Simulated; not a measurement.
## The substitutional impurity Sb_Li in LiTaF6 (R-3) at charge +2

Aim: the structure, spin and electronic states of Sb_Li in LiTaF6 (R-3) with charge +2. The model is a cell of 64 host atoms with 1 Li taken out and 1 Sb put in.

Method: plane-wave PAW DFT, LDA; relaxation and single points of a defect supercell at fixed charge in a uniform background.

**1. Starting point**

The cell holds 64 atoms: 7 Li, 8 Ta, 48 F and 1 Sb. Its edges and angles: a = 10.633 Å, b = 10.633 Å, c = 10.633 Å, α = 56.4°, β = 56.4°, γ = 56.4°. It derives from LiTaF6 (space group R-3). Nearest the centre at fractional (0.250, 0.750, 0.750): Sb25 at 0.00 Å, F28 at 1.95 Å, F31 at 1.95 Å, F30 at 1.95 Å, F32 at 1.95 Å, F29 at 1.95 Å, F27 at 1.95 Å, F47 at 3.65 Å. The cell carries charge +2.

Structure file:

```xyz
64
Lattice="5.0267 2.9022 8.9092 -5.0267 2.9022 8.9092 0.0000 -5.8043 8.9092" Properties=species:S:1:pos:R:3 pbc="T T T"
Li    0.0000    0.0000    6.6819
Ta    0.0000    0.0000    0.0000
F     0.9809   -1.2412    7.8146
F    -1.5653   -0.2289    7.8146
F     0.5844    1.4701    7.8146
F    -0.9809    1.2412    5.5492
F     1.5653    0.2289    5.5492
F    -0.5844   -1.4701    5.5492
Li    0.0000   -2.9022   11.1365
Ta    0.0000   -2.9022    4.4546
F     0.9809   -4.1433   12.2692
F    -1.5653   -3.1311   12.2692
F     0.5844   -1.4321   12.2692
F    -0.9809   -1.6610   10.0038
F     1.5653   -2.6733   10.0038
F    -0.5844   -4.3722   10.0038
Li   -2.5134    1.4511   11.1365
Ta   -2.5134    1.4511    4.4546
F    -1.5325    0.2099   12.2692
F    -4.0787    1.2222   12.2692
F    -1.9289    2.9211   12.2692
F    -3.4942    2.6923   10.0038
F    -0.9480    1.6800   10.0038
F    -3.0978   -0.0190   10.0038
Sb   -2.5134   -1.4511   15.5911
Ta   -2.5134   -1.4511    8.9092
F    -1.5325   -2.6923   16.7239
F    -4.0787   -1.6800   16.7239
F    -1.9289    0.0190   16.7239
F    -3.4942   -0.2099   14.4584
F    -0.9480   -1.2222   14.4584
F    -3.0978   -2.9211   14.4584
Li    2.5134    1.4511   11.1365
Ta    2.5134    1.4511    4.4546
F     3.4942    0.2099   12.2692
F     0.9480    1.2222   12.2692
F     3.0978    2.9211   12.2692
F     1.5325    2.6923   10.0038
F     4.0787    1.6800   10.0038
F     1.9289   -0.0190   10.0038
Li    2.5134   -1.4511   15.5911
Ta    2.5134   -1.4511    8.9092
F     3.4942   -2.6923   16.7239
F     0.9480   -1.6800   16.7239
F     3.0978    0.0190   16.7239
F     1.5325   -0.2099   14.4584
F     4.0787   -1.2222   14.4584
F     1.9289   -2.9211   14.4584
Li    0.0000    2.9022   15.5911
Ta    0.0000    2.9022    8.9092
F     0.9809    1.6610   16.7239
F    -1.5653    2.6733   16.7239
F     0.5844    4.3722   16.7239
F    -0.9809    4.1433   14.4584
F     1.5653    3.1311   14.4584
F    -0.5844    1.4321   14.4584
Li    0.0000    0.0000   20.0457
Ta    0.0000    0.0000   13.3638
F     0.9809   -1.2412   21.1785
F    -1.5653   -0.2289   21.1785
F     0.5844    1.4701   21.1785
F    -0.9809    1.2412   18.9130
F     1.5653    0.2289   18.9130
F    -0.5844   -1.4701   18.9130
```

Known beforehand: the electronic dielectric constant, 2.33, and the static one, (6.24, 6.24, 6.42), computed on the host (DFPT, LDA).

The cell's shortest repeat is 10.1 Å.

**2. Geometry, LDA**

The atoms start from small random displacements, which break the site symmetry. Forces are taken at one point at (¼, ¼, ¼). The cell holds 2 electrons fewer than the neutral one, with a uniform background that keeps it neutral on the whole.

qp2.relax/input.yaml reads:

```yaml
crystal:
  lattice:
    - [2.51335179, 1.45108435, 4.45460915]
    - [-2.51335179, 1.45108435, 4.45460915]
    - [0.0, -2.90216864, 4.45460916]
  atoms:
    - { symbol: Li, position: [0.5, 0.5, 0.5] }
    - { symbol: Ta, position: [0.0, 0.0, 0.0] }
    - { symbol: F, position: [0.63733925, 0.24706806, 0.86987386] }
    - { symbol: F, position: [0.24706806, 0.86987386, 0.63733925] }
    - { symbol: F, position: [0.86987386, 0.63733925, 0.24706806] }
    - { symbol: F, position: [0.36266075, 0.75293194, 0.13012614] }
    - { symbol: F, position: [0.75293194, 0.13012614, 0.36266075] }
    - { symbol: F, position: [0.13012614, 0.36266075, 0.75293194] }
  supercell: [2, 2, 2]
  defects: [{ substitution: { at: 24, symbol: Sb } }]
total_charge: 2
basis:
  ecutwfc: 420
  xc_grid: 2
hamiltonian:
  xc: lda
kpoints:
  mp_grid: { grid: [1, 1, 1], shift: [0.25, 0.25, 0.25] }
scf:
  occupations: { method: fixed }
  max_iter: 60
output:
  forces: true
  charged_corrections: { epsilon: 2.33, static_epsilon: [6.24, 6.24, 6.42] }
relax:
  f_tol: 0.02
  max_steps: 80
  random_displacement: { seed: 6161 }
checkpoint:
  write: "../qp2.relax.run"
  compress: false
  write_wavefunctions: true
  write_every: 100000
```

The run is started by

```console
dft run input.yaml --threads 4 --pin off --max-ram 6594MiB --backend cpu --events-out ev --progress --plain --runs-dir out
```

Numbers of over 12 decimals in the logs are rounded to 6 here.

The log of the run:

```text
[... repeated set-up lines and file paths are left out, and long positions are rounded to six places ...]
Engine: dft, x86_64-unknown-linux-gnu
Pseudopotentials: kind: paw
Pseudopotential: Li, paw, valence charge 3, recommended cutoff 420 eV (normal), Li.paw
Pseudopotential: Ta, paw, valence charge 13, recommended cutoff 420 eV (normal), Ta.paw
Pseudopotential: F, paw, valence charge 7, recommended cutoff 420 eV (normal), F.paw
Pseudopotential: Sb, paw, valence charge 15, recommended cutoff 420 eV (normal), Sb.paw
Functional definition: SPW92
  exchange = slater_x
  correlation = pw_c
Crystal: 64 atoms, lattice volume = 779.824 Å³
Basis set: ecut = 420 eV, 15251 PW (Γ), exchange–correlation on 144×144×144 points (8 copies of the dense FFT grid, shifted against one another)
Bands: 301, of which v1, the nominal top of the filled ones, is band 237 counted from 1 (236 counted from 0)
Symmetry: 1 space group operations
k-points: 1
Non-local potential: Li, projectors of the file, l = 0: 3, l = 1: 2, l = 2: 1
Non-local potential: Ta, projectors of the file, l = 0: 3, l = 1: 2, l = 2: 2, l = 3: 1
Non-local potential: F, projectors of the file, l = 0: 2, l = 1: 2, l = 2: 1
Non-local potential: Sb, projectors of the file, l = 0: 2, l = 1: 2, l = 2: 2, l = 3: 2
PAW form: soft (Blöchl's): semilocal exchange-correlation on the pseudo side does not see the compensation charge
PAW frozen core: Ta, regenerated for the run's functional, and the local potential with it (the file was generated under x = pbe(κ = 0.804, μ = 0.219515), c = pbe(β = 0.066725))
PAW frozen core: F, regenerated for the run's functional, and the local potential with it (the file was generated under x = pbe(κ = 0.804, μ = 0.219515), c = pbe(β = 0.066725))
PAW frozen core: Sb, regenerated for the run's functional, and the local potential with it (the file was generated under x = pbe(κ = 0.804, μ = 0.219515), c = pbe(β = 0.066725))
PAW one-centre angular grid: Li, 110 points (default); XC on 64 Gauss nodes
PAW one-centre angular grid: Ta, 590 points (default); XC on 64 Gauss nodes
PAW one-centre angular grid: F, 110 points (default); XC on 64 Gauss nodes
PAW one-centre angular grid: Sb, 590 points (default); XC on 64 Gauss nodes
Initial density: superposition of atomic densities (neutral atoms scaled as one to the charged cell's electrons: chi_scale 0, normalization atom), corrected by the library's trained network
Initial wavefunctions: pseudopotential atomic-orbital guess
Functional: x = slater, c = lda
SCF iter   1: F=—  HF=-123381.689965 eV  |F-HF|=—  |Δ(HF+E_count)|=         —  Δρ=1.09e-2  dr2=9.25e-1  ethr=1.77e-3  ⟨swp⟩=4.0  Hψ=1093  notcnv=0  defer=60
preconditioner: auto → Resta (q_TF=auto, 2.511 Å⁻¹)  ε∞=3.7  [insulator: Δε(μ)=2.839 eV  Ē_g=15.769 eV  n_scr=198 (ndim 8)  ℏωp=26.1 eV  f_vac=0.147  ε∞_Penn≈3.7]
SCF iter   2: F=—  HF=-123381.462257 eV  |F-HF|=—  |Δ(HF+E_count)|=   2.28e-1  Δρ=4.54e-3  dr2=6.24e-2  ethr=1.95e-4  ⟨swp⟩=2.0  Hψ=448  notcnv=0  defer=61
SCF iter   3: F=—  HF=-123381.441324 eV  |F-HF|=—  |Δ(HF+E_count)|=   2.09e-2  Δρ=1.75e-3  dr2=1.55e-2  ethr=1.32e-5  ⟨swp⟩=3.0  Hψ=478  notcnv=0  defer=62
SCF iter   4: F=—  HF=-123381.437613 eV  |F-HF|=—  |Δ(HF+E_count)|=   3.71e-3  Δρ=9.07e-4  dr2=4.75e-3  ethr=3.27e-6  ⟨swp⟩=2.0  Hψ=393  notcnv=0  defer=62
SCF iter   5: F=—  HF=-123381.435004 eV  |F-HF|=—  |Δ(HF+E_count)|=   2.61e-3  Δρ=2.36e-4  dr2=4.07e-4  ethr=1.00e-6  ⟨swp⟩=2.0  Hψ=530  notcnv=0  defer=55
SCF iter   6: F=—  HF=-123381.434903 eV  |F-HF|=—  |Δ(HF+E_count)|=   1.01e-4  Δρ=5.37e-5  dr2=3.54e-5  ethr=8.58e-8  ⟨swp⟩=2.0  Hψ=443  notcnv=0  defer=56
SCF iter   7: F=-123381.434892 eV  HF=-123381.434899 eV  |F-HF|=6.81e-6  |Δ(HF+E_count)|=   3.87e-6  Δρ=3.84e-5  dr2=9.55e-6  ethr=2.11e-9  ⟨swp⟩=4.0  Hψ=924  notcnv=0
SCF 1 converged in 7 iterations: F = -123381.434892 eV  dr2 = 9.55e-6
  greatest PAW one-centre occupation: 1.002 electrons in one spin orbital (limit 2), on the Sb atom at site 24 (counted from 0), in its partial waves of l = 2
relax step   1: F+E_penalty+E_count = -123381.43489234 eV  Δ(F+E_penalty+E_count) = +0.000e0 eV  max|allowed force component| = 6.937e0 eV/Å  Δτ_max = 0.0000 Å  (7 SCF iters, dr2 threshold 1.00e-5 eV, accepted)
[... the SCF cycles and remarks between the steps are left out from here to the last step ...]
relax step   2: F+E_penalty+E_count = -123387.28792682 eV  Δ(F+E_penalty+E_count) = -5.853e0 eV  max|allowed force component| = 1.279e0 eV/Å  Δτ_max = 0.1994 Å  (7 SCF iters, dr2 threshold 1.00e-4 eV, accepted)
relax step   3: F+E_penalty+E_count = -123388.04695374 eV  Δ(F+E_penalty+E_count) = -7.590e-1 eV  max|allowed force component| = 3.894e-1 eV/Å  Δτ_max = 0.2000 Å  (6 SCF iters, dr2 threshold 1.00e-4 eV, accepted)
relax step   4: F+E_penalty+E_count = -123388.10356398 eV  Δ(F+E_penalty+E_count) = -5.661e-2 eV  max|allowed force component| = 1.337e-1 eV/Å  Δτ_max = 0.0414 Å  (6 SCF iters, dr2 threshold 9.48e-6 eV, accepted)
relax step   5: F+E_penalty+E_count = -123388.10718905 eV  Δ(F+E_penalty+E_count) = -3.625e-3 eV  max|allowed force component| = 1.685e-1 eV/Å  Δτ_max = 0.0403 Å  (7 SCF iters, dr2 threshold 1.66e-6 eV, accepted)
relax step   6: F+E_penalty+E_count = -123388.11917202 eV  Δ(F+E_penalty+E_count) = -1.198e-2 eV  max|allowed force component| = 7.697e-2 eV/Å  Δτ_max = 0.0239 Å  (5 SCF iters, dr2 threshold 3.35e-6 eV, accepted)
relax step   7: F+E_penalty+E_count = -123388.12212520 eV  Δ(F+E_penalty+E_count) = -2.953e-3 eV  max|allowed force component| = 1.066e-1 eV/Å  Δτ_max = 0.0611 Å  (7 SCF iters, dr2 threshold 1.24e-6 eV, accepted)
relax step   8: F+E_penalty+E_count = -123388.12489343 eV  Δ(F+E_penalty+E_count) = -2.768e-3 eV  max|allowed force component| = 3.609e-2 eV/Å  Δτ_max = 0.0626 Å  (7 SCF iters, dr2 threshold 2.37e-6 eV, accepted)
relax step   9: F+E_penalty+E_count = -123388.12580413 eV  Δ(F+E_penalty+E_count) = -9.107e-4 eV  max|allowed force component| = 3.634e-2 eV/Å  Δτ_max = 0.0274 Å  (8 SCF iters, accepted)
relax step  10: F+E_penalty+E_count = -123388.12619207 eV  Δ(F+E_penalty+E_count) = -3.879e-4 eV  max|allowed force component| = 2.096e-2 eV/Å  Δτ_max = 0.0133 Å  (7 SCF iters, accepted)
relax step  11: F+E_penalty+E_count = -123388.12635693 eV  Δ(F+E_penalty+E_count) = -1.649e-4 eV  max|allowed force component| = 2.239e-2 eV/Å  Δτ_max = 0.0210 Å  (7 SCF iters, accepted)
SCF iter   1: F=—  HF=-123388.127698 eV  |F-HF|=—  |Δ(HF+E_count)|=         —  Δρ=2.73e-4  dr2=3.63e-4  ethr=8.01e-7  ⟨swp⟩=4.0  Hψ=594  notcnv=0  defer=62
SCF iter   2: F=—  HF=-123388.127583 eV  |F-HF|=—  |Δ(HF+E_count)|=   1.15e-4  Δρ=1.21e-4  dr2=4.65e-5  ethr=7.66e-8  ⟨swp⟩=2.0  Hψ=514  notcnv=0  defer=52
SCF iter   3: F=—  HF=-123388.126465 eV  |F-HF|=—  |Δ(HF+E_count)|=   1.12e-3  Δρ=3.94e-5  dr2=6.38e-6  ethr=9.81e-9  ⟨swp⟩=2.0  Hψ=469  notcnv=0  defer=52
SCF iter   4: F=—  HF=-123388.126464 eV  |F-HF|=—  |Δ(HF+E_count)|=   8.79e-7  Δρ=1.42e-5  dr2=9.61e-7  ethr=1.35e-9  ⟨swp⟩=2.0  Hψ=447  notcnv=0  defer=52
SCF iter   5: F=-123388.126464 eV  HF=-123388.126464 eV  |F-HF|=4.57e-8  |Δ(HF+E_count)|=   1.57e-7  Δρ=2.76e-6  dr2=9.11e-8  ethr=2.11e-11  ⟨swp⟩=3.0  Hψ=1130  notcnv=0
SCF 12 converged in 5 iterations: F = -123388.126464 eV  dr2 = 9.11e-8
relax step  12: F+E_penalty+E_count = -123388.12646430 eV  Δ(F+E_penalty+E_count) = -1.074e-4 eV  max|allowed force component| = 1.265e-2 eV/Å  Δτ_max = 0.0038 Å  (5 SCF iters, accepted)
NSCF: frozen V_eff on 1 k-points
the band table was solved once a step of the walk had ended and its energy, with any forces and stress, was formed, with the checks that follow a solve (1226 applications of the Hamiltonian). They found nothing against the state; [...]
SCF converged after 5 iterations
Free energy (F): -123388.126464 eV
Harris-Foulkes:  -123388.126464 eV  (|F-HF|=4.57e-8)
Internal energy: -123388.126464 eV  (E = F + TS)
E sigma→0 (E₀):  -123388.126464 eV
Fermi energy:    2.658767 eV
--- Per-component energies (eV) ---
  E_band       = -5214.619719
  E_kinetic    = 13065.568728
  E_local      = -41010.116465  (includes V_loc(G=0)·N_el)
  E_nonlocal   = 3925.509556
  E_hartree    = 15074.354557
  E_xc         = -5646.003421
  E_vxc        = -6614.597219  (∫ρ·V_xc dr)
  E_paw        = -78744.137899  (= ΣΔE_a)
  E_vpaw       = -4729.792016  (= ΣTr[D̂ρ^β])
  E_aug_tail   = 0.098376  (compensation charges beyond the density's cutoff)
  E_ewald      = -30061.466025
  E_core_change = 8.066128  (= ΣΔE_core)
  E_smearing   = -0.000000  (= −TS)
  E_closure    = -0.000000  (closes the sum)
  E_deformation_potential = 25.315976  (in the stress; not in F)
  Σ components = -123388.126464   (vs F -123388.126464, Δ=0.00e0)
--- Forces (eV/Å), atoms counted from 1 ---
  atom   1  Li     0.00012187     0.00170491    -0.00094182
  atom   2  Ta    -0.00070975     0.00170079    -0.00129918
  [... 3 atoms left out ...]
  atom   6  F      0.00299356    -0.00282083     0.00020778
  [... 18 atoms left out ...]
  atom  25  Sb    -0.00678031     0.00347040    -0.01156445
  [... 1 atom left out ...]
  atom  27  F      0.00295782    -0.00334159     0.00493099
  atom  28  F     -0.00216506    -0.00081103     0.00355306
  atom  29  F      0.00296602    -0.00048993     0.00284643
  atom  30  F      0.00089305     0.00155680    -0.00017543
  atom  31  F      0.00224352    -0.00141351    -0.00085343
  atom  32  F      0.00208444    -0.00239202    -0.00146826
  [... 14 atoms left out ...]
  atom  47  F      0.00000106     0.00046763    -0.00122007
  [... 8 atoms left out ...]
  atom  56  F     -0.00015188     0.00074981     0.00078742
  [... 8 atoms left out ...]
  max |Σ_I F_I| component: 1.58e-4 eV/Å
--- Charged-cell corrections in eV (Makov–Payne, q = +2.000 e, ε = [6.240, 6.240, 6.420]) ---
  F (periodic)     = -123388.126464  (uncorrected; the corrections below are reported, never added to it)
  E_corr1          = +1.433583  (monopole, q²α_M/2ε̄L, of the cell on which ε is isotropic)
  F Makov-Payne    = -123386.692881  (F + E_corr1; no measured alignment; for a localised charge, not one spread in a band: unchecked)
  no potential alignment in this run, which stands beside a crystal: run the host's input off dft write-host-input, and read the two finished runs by dft place-levels (neither reads a slab, a wire or a sheet, whose cell leaves a vacuum)
--- Band table (eV) ---
  k-point 0: bands = ["-64.8799", "-64.8792", "-64.8780", "-64.8302", [... 293 left out ...] "14.9313", "15.0579", "15.3029", "15.3840"]
--- Relaxed structure (12 steps of the walk, 12 accepted, 0 SCFs on fresh bases) ---
  F+E_penalty+E_count = -123388.12646430 eV   max|allowed force component| = 1.265e-2 eV/Å
  atoms:
    - { symbol: Li, position: [0.246383, 0.257153, 0.247381] }
    - { symbol: Ta, position: [-0.008247, 0.003226, 0.014962] }
    [... 3 atoms left out ...]
    - { symbol: F, position: [0.172845, 0.401149, 0.057531] }
    [... 18 atoms left out ...]
    - { symbol: Sb, position: [0.243319, 0.743649, 0.744892] }
    [... 1 atom left out ...]
    - { symbol: F, position: [0.313958, 0.625284, 0.947378] }
    - { symbol: F, position: [0.124253, 0.947163, 0.814247] }
    - { symbol: F, position: [0.445790, 0.815025, 0.624397] }
    - { symbol: F, position: [0.195349, 0.903129, 0.516680] }
    - { symbol: F, position: [0.403158, 0.515967, 0.695565] }
    - { symbol: F, position: [0.014055, 0.696972, 0.902769] }
    [... 14 atoms left out ...]
    - { symbol: F, position: [0.899082, 0.058965, 0.673335] }
    [... 8 atoms left out ...]
    - { symbol: F, position: [0.558176, 0.673834, 0.399042] }
    [... 8 atoms left out ...]
```

It took 64 s on 4 threads of Intel Xeon Platinum 8488C (Sapphire Rapids), shared host; peak memory 1.7 GiB.

The steps of the relaxation:

```tsv
step	energy less that of the first step (eV)	largest force component (eV/Å)
1	0.0000	6.9375
2	-5.8530	1.2788
3	-6.6121	0.3894
4	-6.6687	0.1337
5	-6.6723	0.1685
6	-6.6843	0.0770
7	-6.6872	0.1066
8	-6.6900	0.0361
9	-6.6909	0.0363
10	-6.6913	0.0210
11	-6.6915	0.0224
12	-6.6916	0.0126
```

The atoms that moved most (Å, from the sites as typed, ahead of the random displacement, the mean shift of all atoms taken out):

```tsv
atom	dx	dy	dz	length
F32	-0.331	-0.256	-0.082	0.426
F31	0.385	-0.149	-0.074	0.419
F30	-0.059	0.398	-0.070	0.408
F55	0.001	-0.205	-0.106	0.231
F46	0.177	0.104	-0.106	0.231
F8	-0.173	0.102	-0.105	0.227
Ta18	-0.024	-0.197	-0.104	0.224
Ta58	0.182	0.080	-0.102	0.223
```

The largest force component ends at 0.0126 eV/Å, within the tolerance of 0.02 eV/Å. The energy fell by 6.69 eV, counted from the randomly displaced start.

Neighbours of Sb25 at the end:

```tsv
atom	distance (Å)
F27	2.128
F28	2.129
F29	2.129
F30	2.210
F31	2.212
F32	2.213
F6	3.428
F47	3.450
F56	3.455
```

[end of part 1 of 2]

[Logs are printed without paths, hosts, clocks, repeated set-up lines and the standing remarks that a program may print on its own settings, such as how far it seeks lower states.]

[Hosts, paths, dates, database ids (printed as entryN), source tags and the programs' standing remarks are cut or masked in the printed files.]

[A defect's name tells the site on which it was built; relaxed atoms can leave that site.]

[For some hosts the program warned that the k-mesh of the response run may be too coarse for force constants and the static dielectric constant; such warnings are not shown here.]
